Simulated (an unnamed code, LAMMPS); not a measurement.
# Elastic response of amorphous Cd12Hg24S36 (72 atoms)

Aim: relax amorphous Cd12Hg24S36 (72 atoms), then change its volume and shape to read moduli from the stress.

Program: the unnamed code. Level of theory: Kohn-Sham DFT, r2SCAN, PAW (set soft_2), plane waves. Results are calculated unless marked as measured.

## (1) Set-up

The cell holds 72 atoms: 12 Cd, 24 Hg and 36 S. Its edges and angles: a = 12.348 Å, b = 12.348 Å, c = 12.348 Å, α = 90.0°, β = 90.0°, γ = 90.0°. 72 atoms (12 Cd, 24 Hg, 36 S) placed at random at 6.45 g/cm³, melted at 2500 K for 10 ps at fixed volume with the Stillinger-Weber II-VI potential (Zhou et al., Phys. Rev. B 88, 085309 (2013)). Quenched from 2500 K to 100 K at 1000 K/ps and fixed volume, held 5 ps, then minimised at fixed cell.

What the set-up can't give: The quench rate of 1000 K/ps is orders of magnitude faster than experiment, which tends to freeze in extra defects. The network of bonds at the start is that of the classical potential that made the cell, and needn't be the one that DFT or experiment would give. The Brillouin zone is sampled at Γ only. No spin–orbit coupling is included, so levels derived from the heavy atoms are approximate.

## (2) Single point at the start

The forces at the start show how far the geometry lies from a minimum of this functional.

input.yaml

```yaml
crystal:
  lattice:
    - [12.3485, 0.0, 0.0]
    - [0.0, 12.3485, 0.0]
    - [0.0, 0.0, 12.3485]
  atoms:
    - { symbol: Cd, position: [0.37391, 0.60422, 0.33647] }
    - { symbol: Cd, position: [0.36654, 0.08559, 0.17841] }
    - { symbol: Cd, position: [0.63692, 0.29133, 0.24135] }
    - { symbol: Cd, position: [0.87785, 0.62371, 0.68343] }
    - { symbol: Cd, position: [0.14914, 0.01738, 0.94969] }
    - { symbol: Cd, position: [0.09954, 0.60853, 0.188] }
    - { symbol: Cd, position: [0.53755, 0.78205, 0.77348] }
    - { symbol: Cd, position: [0.38595, 0.8496, 0.45434] }
    - { symbol: Cd, position: [0.91609, 0.85049, 0.03868] }
    - { symbol: Cd, position: [0.80346, 0.54779, 0.02505] }
    - { symbol: Cd, position: [0.81035, 0.16349, 0.01316] }
    - { symbol: Cd, position: [0.91455, 0.10792, 0.30501] }
    - { symbol: Hg, position: [0.16784, 0.44857, 0.68218] }
    - { symbol: Hg, position: [0.41543, 0.56746, 0.93359] }
    - { symbol: Hg, position: [0.11424, 0.63329, 0.91764] }
    - { symbol: Hg, position: [0.91502, 0.32918, 0.53887] }
    - { symbol: Hg, position: [0.9672, 0.0675, 0.73058] }
    - { symbol: Hg, position: [0.21944, 0.30605, 0.3633] }
    - { symbol: Hg, position: [0.18212, 0.6918, 0.54288] }
    - { symbol: Hg, position: [0.25824, 0.8228, 0.75694] }
    - { symbol: Hg, position: [0.97984, 0.30688, 0.20855] }
    - { symbol: Hg, position: [0.64002, 0.45571, 0.75541] }
    - { symbol: Hg, position: [0.68987, 0.5888, 0.5349] }
    - { symbol: Hg, position: [0.47572, 0.32004, 0.91883] }
    - { symbol: Hg, position: [0.1528, 0.92299, 0.32533] }
    - { symbol: Hg, position: [0.35583, 0.77652, 0.07341] }
    - { symbol: Hg, position: [0.9077, 0.91241, 0.51325] }
    - { symbol: Hg, position: [0.02292, 0.32664, 0.85591] }
    - { symbol: Hg, position: [0.4951, 0.02704, 0.88738] }
    - { symbol: Hg, position: [0.72941, 0.91754, 0.7864] }
    - { symbol: Hg, position: [0.44787, 0.14172, 0.4838] }
    - { symbol: Hg, position: [0.57882, 0.86392, 0.16729] }
    - { symbol: Hg, position: [0.67569, 0.20531, 0.60601] }
    - { symbol: Hg, position: [0.23051, 0.45144, 0.07469] }
    - { symbol: Hg, position: [0.59009, 0.62625, 0.27228] }
    - { symbol: Hg, position: [0.19279, 0.11694, 0.58177] }
    - { symbol: S, position: [0.78716, 0.12961, 0.80945] }
    - { symbol: S, position: [0.37206, 0.56342, 0.54684] }
    - { symbol: S, position: [0.11647, 0.27817, 0.04716] }
    - { symbol: S, position: [0.57943, 0.01954, 0.65327] }
    - { symbol: S, position: [0.47452, 0.25393, 0.11902] }
    - { symbol: S, position: [0.70526, 0.09909, 0.30007] }
    - { symbol: S, position: [0.33967, 0.97221, 0.01418] }
    - { symbol: S, position: [0.47808, 0.98707, 0.32491] }
    - { symbol: S, position: [0.17924, 0.1312, 0.24599] }
    - { symbol: S, position: [0.98615, 0.12343, 0.51575] }
    - { symbol: S, position: [0.06156, 0.83471, 0.87679] }
    - { symbol: S, position: [0.51897, 0.35394, 0.60652] }
    - { symbol: S, position: [0.01752, 0.76571, 0.40614] }
    - { symbol: S, position: [0.16027, 0.16265, 0.79802] }
    - { symbol: S, position: [0.27768, 0.31095, 0.56681] }
    - { symbol: S, position: [0.4043, 0.18713, 0.76918] }
    - { symbol: S, position: [0.82971, 0.4458, 0.37603] }
    - { symbol: S, position: [0.77837, 0.69421, 0.35929] }
    - { symbol: S, position: [0.90858, 0.6816, 0.1556] }
    - { symbol: S, position: [0.97324, 0.05185, 0.09529] }
    - { symbol: S, position: [0.93818, 0.53218, 0.86792] }
    - { symbol: S, position: [0.27843, 0.60915, 0.77865] }
    - { symbol: S, position: [0.57992, 0.43446, 0.38568] }
    - { symbol: S, position: [0.02517, 0.54021, 0.5559] }
    - { symbol: S, position: [0.63328, 0.06048, 0.05827] }
    - { symbol: S, position: [0.24594, 0.74336, 0.24636] }
    - { symbol: S, position: [0.54156, 0.74129, 0.56999] }
    - { symbol: S, position: [0.33813, 0.96575, 0.62113] }
    - { symbol: S, position: [0.34737, 0.41662, 0.246] }
    - { symbol: S, position: [0.82316, 0.35209, 0.72574] }
    - { symbol: S, position: [0.71746, 0.83798, 0.98111] }
    - { symbol: S, position: [0.6212, 0.61784, 0.90083] }
    - { symbol: S, position: [0.6995, 0.90757, 0.46389] }
    - { symbol: S, position: [0.79666, 0.35712, 0.12361] }
    - { symbol: S, position: [0.89895, 0.83099, 0.70445] }
    - { symbol: S, position: [0.07361, 0.45769, 0.3268] }
kpoints:
  mp_grid: { grid: [1, 1, 1] }
hamiltonian:
  xc: r2scan
scf:
  occupations: { method: fermi_dirac, width: 0.05 }
output:
  forces: true
```

Command:

```
$ dft run input.yaml --threads 8 --pin off --max-ram 15872MiB --backend cpu --events-out ev --progress --plain --runs-dir out
```

Numbers of over 12 decimals in the logs are rounded to 6 here.

What it wrote:

```text
[...]
Pseudopotentials: kind: paw
Pseudopotential: Cd, paw, valence charge 20, recommended cutoff 500 eV (meta_gga), Cd.paw
Pseudopotential: Hg, paw, valence charge 20, recommended cutoff 500 eV (meta_gga), Hg.paw
Pseudopotential: S, paw, valence charge 6, recommended cutoff 500 eV (meta_gga), S.paw
[... 6 lines on functional and potentials left out ...]
Crystal: 72 atoms, lattice volume = 1882.967 Å³
Basis set: ecut = 500 eV, 47833 PW (Γ), exchange–correlation on 384×384×384 points (64 copies of the dense FFT grid, shifted against one another)
Bands: 540, of which v1, the nominal top of the filled ones, is band 468 counted from 1 (467 counted from 0)
Symmetry: 1 space group operations
Space group: P1 (ITA 1), of the structure as read, at distance tolerance 1.2e-4 Å
k-points: 1
[... 10 lines on functional and potentials left out ...]
Initial density: superposition of atomic densities (neutral atoms: chi_scale 0, normalization atom), corrected by the library's trained network
Initial wavefunctions: pseudopotential atomic-orbital guess
[...]
SCF iter   1: F=—  HF=-463688.580553 eV  |F-HF|=—  |Δ(HF+E_count)|=         —  Δρ=8.21e-3  dr2=1.62e0  dr2_τ=5.98e-1  ethr=1.77e-3  ⟨swp⟩=6.0  Hψ=1883  notcnv=0  defer=1
preconditioner: auto → LDOS  [metal: Δε(μ)=0.098 eV  Ē_g=9.625 eV  σ=0.050 eV  W_gap=0.44  n_scr=460 (ndim 8)  ℏωp=21.8 eV  f_vac=0.079  D(μ)=25.88/eV (n_scr^D=122)  β→1.0]
[...]
SCF iter  10: F=—  HF=-463688.583317 eV  |F-HF|=—  |Δ(HF+E_count)|=   2.55e-7  Δρ=3.23e-6  dr2=4.94e-7  dr2_τ=1.82e-8  ethr=3.95e-10  ⟨swp⟩=2.0  Hψ=799  notcnv=0  defer=51
SCF iter  11: F=-463688.583317 eV  HF=-463688.583317 eV  |F-HF|=6.14e-8  |Δ(HF+E_count)|=   1.32e-8  Δρ=1.53e-6  dr2=9.91e-8  dr2_τ=3.69e-9  ethr=1.07e-11  ⟨swp⟩=4.0  Hψ=1638  notcnv=0
SCF 1 converged in 11 iterations: F = -463688.583317 eV  dr2 = 9.91e-8
[...]
SCF converged after 11 iterations
Free energy (F): -463688.583317 eV
Harris-Foulkes:  -463688.583317 eV  (|F-HF|=6.14e-8)
Internal energy: -463688.333067 eV  (E = F + TS)
E sigma→0 (E₀):  -463688.458192 eV
Entropy (-TS):   -0.250250 eV (-3.476 meV/atom)
Fermi energy:    7.473308 eV
--- Per-component energies (eV) ---
[...]
Σ components = -463688.583317   (vs F -463688.583317, Δ=0.00e0)
--- Forces (eV/Å), atoms counted from 1 ---
  atom   1  Cd    -0.22873745    -0.66363652     0.48703098
  atom   2  Cd     0.25552322     0.26594223     0.38862169
  atom   3  Cd     0.23061771    -0.14108647     0.41264269
  atom   4  Cd     0.36070933    -0.18964344    -0.18847099
[...]
atom  72  S     -0.76835787    -0.44141958    -0.29096110
  max |Σ_I F_I| component: 1.26e-4 eV/Å
```

It took 45 s on 8 threads of Arm Neoverse V1, shared host; peak memory 5.9 GiB.

In the SCF lines HF is the Harris–Foulkes energy and dr2 the Hartree energy of the density residual, in eV; the loop may stop once dr2 is under the threshold and the program's other checks hold. Hψ counts applications of the Hamiltonian.

The r.m.s. force at the start is 0.46 eV/Å.

## (3) Cell and atoms relaxed

Cell and atoms are freed together, to release stress as well as forces.

input.yaml

```yaml
crystal:
  lattice:
    - [12.3485, 0.0, 0.0]
    - [0.0, 12.3485, 0.0]
    - [0.0, 0.0, 12.3485]
  atoms:
    [... the 72 atom lines of step 2 ...]
kpoints:
  mp_grid: { grid: [1, 1, 1] }
hamiltonian:
  xc: r2scan
scf:
  occupations: { method: fermi_dirac, width: 0.05 }
output:
  forces: true
relax:
  f_tol: 0.05
  max_steps: 150
  cell: {}
```

What it wrote:

```text
[...]
Crystal: 72 atoms, lattice volume = 1882.967 Å³
Basis set: ecut = 500 eV, 47833 PW (Γ), exchange–correlation on 384×384×384 points (64 copies of the dense FFT grid, shifted against one another)
Bands: 562, of which v1, the nominal top of the filled ones, is band 468 counted from 1 (467 counted from 0)
Symmetry: 1 space group operations
[...]
k-points: 1
[...]
SCF iter   1: F=—  HF=-463688.581849 eV  |F-HF|=—  |Δ(HF+E_count)|=         —  Δρ=8.21e-3  dr2=1.63e0  dr2_τ=5.98e-1  ethr=1.77e-3  ⟨swp⟩=6.0  Hψ=2003  notcnv=0  defer=22
[...]
SCF iter  11: F=-463688.583317 eV  HF=-463688.583317 eV  |F-HF|=6.12e-8  |Δ(HF+E_count)|=   1.34e-8  Δρ=1.54e-6  dr2=9.93e-8  dr2_τ=3.69e-9  ethr=1.07e-11  ⟨swp⟩=4.0  Hψ=1660  notcnv=0
SCF 1 converged in 11 iterations: F = -463688.583317 eV  dr2 = 9.93e-8
[...]
relax step   1: F+E_penalty+E_count = -463688.58331705 eV  Δ(F+E_penalty+E_count) = +0.000e0 eV  max|allowed force component| = 1.304e0 eV/Å  Δτ_max = 0.0000 Å  P = -3.230 GPa  Ω = 1882.967 Å³  (11 SCF iters, dr2 threshold 1.00e-7 eV, accepted)
[... from here on, the SCF cycles and remarks between the steps are left out ...]
relax step   2: F+E_penalty+E_count = -463694.55237246 eV  Δ(F+E_penalty+E_count) = -5.969e0 eV  max|allowed force component| = 1.218e0 eV/Å  Δτ_max = 0.1947 Å  P = -0.130 GPa  Ω = 1771.142 Å³  energy of the carried Pulay correction = +3.092e-2 eV  (10 SCF iters, dr2 threshold 7.20e-6 eV, accepted)
relax step   3: F+E_penalty+E_count = -463697.19532804 eV  Δ(F+E_penalty+E_count) = -2.643e0 eV  max|allowed force component| = 1.590e0 eV/Å  Δτ_max = 0.1900 Å  P = +0.455 GPa  Ω = 1766.200 Å³  energy of the carried Pulay correction = +3.233e-2 eV  (10 SCF iters, dr2 threshold 7.20e-6 eV, accepted)
relax step   4: F+E_penalty+E_count = -463699.05045259 eV  Δ(F+E_penalty+E_count) = -1.855e0 eV  max|allowed force component| = 1.331e0 eV/Å  Δτ_max = 0.1952 Å  P = +0.404 GPa  Ω = 1776.343 Å³  energy of the carried Pulay correction = +2.944e-2 eV  (9 SCF iters, dr2 threshold 7.20e-6 eV, accepted)
relax step   5: F+E_penalty+E_count = -463700.29706658 eV  Δ(F+E_penalty+E_count) = -1.247e0 eV  max|allowed force component| = 3.051e0 eV/Å  Δτ_max = 0.1950 Å  P = +0.556 GPa  Ω = 1789.557 Å³  energy of the carried Pulay correction = +2.570e-2 eV  (10 SCF iters, dr2 threshold 7.20e-6 eV, accepted)
relax step   6: F+E_penalty+E_count = -463701.96913378 eV  Δ(F+E_penalty+E_count) = -1.672e0 eV  max|allowed force component| = 5.646e-1 eV/Å  Δτ_max = 0.1950 Å  P = -0.293 GPa  Ω = 1816.897 Å³  energy of the carried Pulay correction = +1.804e-2 eV  (10 SCF iters, dr2 threshold 7.20e-6 eV, accepted)
relax step   7: F+E_penalty+E_count = -463703.40820006 eV  Δ(F+E_penalty+E_count) = -1.439e0 eV  max|allowed force component| = 8.680e-1 eV/Å  Δτ_max = 0.2000 Å  P = -0.150 GPa  Ω = 1823.322 Å³  energy of the carried Pulay correction = +1.626e-2 eV  (9 SCF iters, dr2 threshold 7.20e-6 eV, accepted)
relax step   8: F+E_penalty+E_count = -463704.64747206 eV  Δ(F+E_penalty+E_count) = -1.239e0 eV  max|allowed force component| = 4.564e-1 eV/Å  Δτ_max = 0.1948 Å  P = -0.014 GPa  Ω = 1825.218 Å³  energy of the carried Pulay correction = +1.573e-2 eV  (9 SCF iters, dr2 threshold 7.20e-6 eV, accepted)
relax step   9: F+E_penalty+E_count = -463705.99676997 eV  Δ(F+E_penalty+E_count) = -1.349e0 eV  max|allowed force component| = 7.086e-1 eV/Å  Δτ_max = 0.2000 Å  P = -0.027 GPa  Ω = 1836.893 Å³  energy of the carried Pulay correction = +1.251e-2 eV  (9 SCF iters, dr2 threshold 7.20e-6 eV, accepted)
relax step  10: F+E_penalty+E_count = -463707.08682006 eV  Δ(F+E_penalty+E_count) = -1.090e0 eV  max|allowed force component| = 4.143e-1 eV/Å  Δτ_max = 0.1965 Å  P = +0.047 GPa  Ω = 1846.719 Å³  energy of the carried Pulay correction = +9.820e-3 eV  (8 SCF iters, dr2 threshold 7.20e-6 eV, accepted)
relax step  11: F+E_penalty+E_count = -463707.85240744 eV  Δ(F+E_penalty+E_count) = -7.656e-1 eV  max|allowed force component| = 8.350e-1 eV/Å  Δτ_max = 0.2000 Å  P = +0.168 GPa  Ω = 1857.534 Å³  energy of the carried Pulay correction = +6.870e-3 eV  (8 SCF iters, dr2 threshold 7.20e-6 eV, accepted)
relax step  12: F+E_penalty+E_count = -463708.59414840 eV  Δ(F+E_penalty+E_count) = -7.417e-1 eV  max|allowed force component| = 5.891e-1 eV/Å  Δτ_max = 0.1948 Å  P = +0.073 GPa  Ω = 1872.724 Å³  energy of the carried Pulay correction = +2.756e-3 eV  (8 SCF iters, dr2 threshold 7.20e-6 eV, accepted)
relax step  13: F+E_penalty+E_count = -463709.16167678 eV  Δ(F+E_penalty+E_count) = -5.675e-1 eV  max|allowed force component| = 5.779e-1 eV/Å  Δτ_max = 0.1909 Å  P = +0.069 GPa  Ω = 1882.422 Å³  energy of the carried Pulay correction = +1.461e-4 eV  (7 SCF iters, dr2 threshold 7.20e-6 eV, accepted)
relax step  14: F+E_penalty+E_count = -463709.63611512 eV  Δ(F+E_penalty+E_count) = -4.744e-1 eV  max|allowed force component| = 4.845e-1 eV/Å  Δτ_max = 0.1951 Å  P = -0.009 GPa  Ω = 1891.107 Å³  energy of the carried Pulay correction = -2.179e-3 eV  (7 SCF iters, dr2 threshold 7.20e-6 eV, accepted)
[...]
relax step  41: F+E_penalty+E_count = -463713.46626727 eV  Δ(F+E_penalty+E_count) = -3.205e-2 eV  max|allowed force component| = 9.930e-2 eV/Å  Δτ_max = 0.0978 Å  P = +0.005 GPa  Ω = 1919.577 Å³  energy of the carried Pulay correction = -9.728e-3 eV  (11 SCF iters, accepted)
[...]
relax step  45: F+E_penalty+E_count = -463713.62857007 eV  Δ(F+E_penalty+E_count) = -6.188e-2 eV  max|allowed force component| = 2.650e-1 eV/Å  Δτ_max = 0.1930 Å  P = -0.104 GPa  Ω = 1925.863 Å³  energy of the carried Pulay correction = -1.138e-2 eV  (7 SCF iters, dr2 threshold 2.26e-6 eV, accepted)
relax step  46: F+E_penalty+E_count = -463713.71910572 eV  Δ(F+E_penalty+E_count) = -9.054e-2 eV  max|allowed force component| = 3.100e-1 eV/Å  Δτ_max = 0.1940 Å  P = -0.065 GPa  Ω = 1927.492 Å³  energy of the carried Pulay correction = -1.181e-2 eV  (7 SCF iters, dr2 threshold 4.39e-6 eV, accepted)
relax step  47: F+E_penalty+E_count = -463713.80358383 eV  Δ(F+E_penalty+E_count) = -8.448e-2 eV  max|allowed force component| = 2.751e-1 eV/Å  Δτ_max = 0.1946 Å  P = -0.013 GPa  Ω = 1928.971 Å³  energy of the carried Pulay correction = -1.219e-2 eV  (7 SCF iters, dr2 threshold 6.00e-6 eV, accepted)
relax step  48: F+E_penalty+E_count = -463713.86252791 eV  Δ(F+E_penalty+E_count) = -5.894e-2 eV  max|allowed force component| = 1.945e-1 eV/Å  Δτ_max = 0.1965 Å  P = +0.043 GPa  Ω = 1932.192 Å³  energy of the carried Pulay correction = -1.304e-2 eV  (7 SCF iters, dr2 threshold 4.73e-6 eV, accepted)
relax step  49: F+E_penalty+E_count = -463713.90647685 eV  Δ(F+E_penalty+E_count) = -4.395e-2 eV  max|allowed force component| = 9.617e-2 eV/Å  Δτ_max = 0.2000 Å  P = -0.034 GPa  Ω = 1938.559 Å³  energy of the carried Pulay correction = -1.470e-2 eV  (8 SCF iters, dr2 threshold 2.36e-6 eV, accepted)
relax step  50: F+E_penalty+E_count = -463713.93437119 eV  Δ(F+E_penalty+E_count) = -2.789e-2 eV  max|allowed force component| = 1.938e-1 eV/Å  Δτ_max = 0.0657 Å  P = +0.048 GPa  Ω = 1937.349 Å³  energy of the carried Pulay correction = -1.438e-2 eV  (8 SCF iters, dr2 threshold 5.78e-7 eV, accepted)
relax step  51: F+E_penalty+E_count = -463713.93512612 eV  Δ(F+E_penalty+E_count) = -7.549e-4 eV  max|allowed force component| = 8.799e-2 eV/Å  Δτ_max = 0.2000 Å  P = -0.052 GPa  Ω = 1941.597 Å³  energy of the carried Pulay correction = -1.549e-2 eV  (8 SCF iters, dr2 threshold 2.35e-6 eV, accepted)
relax step  52: F+E_penalty+E_count = -463713.95425937 eV  Δ(F+E_penalty+E_count) = -1.913e-2 eV  max|allowed force component| = 6.788e-2 eV/Å  Δτ_max = 0.0817 Å  P = -0.011 GPa  Ω = 1940.305 Å³  energy of the carried Pulay correction = -1.515e-2 eV  (8 SCF iters, dr2 threshold 4.84e-7 eV, accepted)
relax step  53: F+E_penalty+E_count = -463713.90294010 eV  Δ(F+E_penalty+E_count) = +5.132e-2 eV  max|allowed force component| = 1.599e-1 eV/Å  Δτ_max = 0.2000 Å  P = -0.023 GPa  Ω = 1940.415 Å³  energy of the carried Pulay correction = -1.518e-2 eV  (9 SCF iters, dr2 threshold 2.88e-7 eV, rejected (line search))
relax step  54: F+E_penalty+E_count = -463713.95915098 eV  Δ(F+E_penalty+E_count) = -4.892e-3 eV  max|allowed force component| = 2.724e-2 eV/Å  Δτ_max = 0.0392 Å  P = -0.002 GPa  Ω = 1940.114 Å³  energy of the carried Pulay correction = -1.510e-2 eV  (11 SCF iters, accepted)
relax step  55: F+E_penalty+E_count = -463714.03122425 eV  Δ(F+E_penalty+E_count) = -7.207e-2 eV  max|allowed force component| = 2.706e-2 eV/Å  Δτ_max = 0.0000 Å  P = +0.002 GPa  Ω = 1940.114 Å³  stress off target by 2.63e-2 GPa  SCF on the basis re-selected at this cell (its energy is not comparable with the rows above)  (8 SCF iters)
basis re-selected at this cell: Δ(F+E_penalty+E_count) = -7.207e-2 eV, ΔP = +0.004 GPa vs the last step (what re-selecting the basis moved, of the pressure what is left beyond the Pulay correction that the steps carried, after the strain that the cell walked since its last selection, [...]
SCF converged after 8 iterations
Free energy (F): -463714.031224 eV
[...]
Internal energy: -463714.031222 eV  (E = F + TS)
E sigma→0 (E₀):  -463714.031223 eV
Entropy (-TS):   -0.000002 eV (-0.000 meV/atom)
Fermi energy:    7.451415 eV
[...]
--- Forces (eV/Å), atoms counted from 1 ---
  atom   1  Cd     0.00273052    -0.00369935    -0.00257866
  atom   2  Cd    -0.00357049    -0.00881468    -0.00039643
  atom   3  Cd     0.00116767     0.00424593    -0.01267263
  atom   4  Cd    -0.00464386     0.01194707     0.00275954
  atom   5  Cd     0.00171942    -0.00906976    -0.00374322
  atom   6  Cd    -0.01573676     0.01473609    -0.00462107
  atom   7  Cd     0.01092997     0.00040268    -0.00249789
  atom   8  Cd     0.01063974     0.00582267    -0.00053788
  atom   9  Cd     0.00010108     0.00047749     0.00632554
  atom  10  Cd     0.00914698    -0.00355557    -0.00899880
  atom  11  Cd     0.00041634    -0.00467529    -0.00679577
  atom  12  Cd     0.00958640     0.00618205     0.00229402
  atom  13  Hg    -0.00365011    -0.00811699     0.00078154
  atom  14  Hg    -0.00178798     0.00018030     0.01010192
[...]
atom  71  S     -0.00356254     0.00783187     0.00404437
  atom  72  S     -0.00180187    -0.00532983     0.00209477
  max |Σ_I F_I| component: 5.68e-5 eV/Å
--- Stress (GPa, compression-positive) ---
       -0.008787       0.019806       0.003671
        0.019806       0.006908       0.009883
        0.003671       0.009883       0.008421
  P = ⅓ Tr σ = 0.0022 GPa (0.022 kbar)
--- Relaxed structure (54 steps of the walk, 52 accepted, 1 SCFs on fresh bases) ---
  F+E_penalty+E_count = -463714.03122425 eV   max|allowed force component| = 2.706e-2 eV/Å   (the final SCF, on the basis selected at the relaxed cell)
  cell:  # Å, volume = 1940.1139 Å³
    - [11.236555, 0.906478, -0.031893]
    - [0.906478, 12.205505, 0.664500]
    - [-0.031893, 0.664500, 14.268185]
  atoms:
    - { symbol: Cd, position: [0.369899, 0.593871, 0.322138] }
    - { symbol: Cd, position: [0.343016, 0.073684, 0.229705] }
    - { symbol: Cd, position: [0.601383, 0.333592, 0.214025] }
    - { symbol: Cd, position: [1.087611, 0.603009, 0.756426] }
[...]
- { symbol: S, position: [0.040991, 0.389999, 0.295411] }
```

Wall time 39 min (8 threads); peak memory 6.1 GiB.

The relaxation converged after 54 steps, with a largest force component of 0.027 eV/Å.

(Continued in part 2 of 2.)

[Logs are printed without paths, hosts, clocks, repeated set-up lines and the standing remarks that a program may print on its own settings, such as how far it seeks lower states.]

[Hosts, paths, dates, database ids (printed as entryN), source tags and the programs' standing remarks are cut or masked in the printed files.]
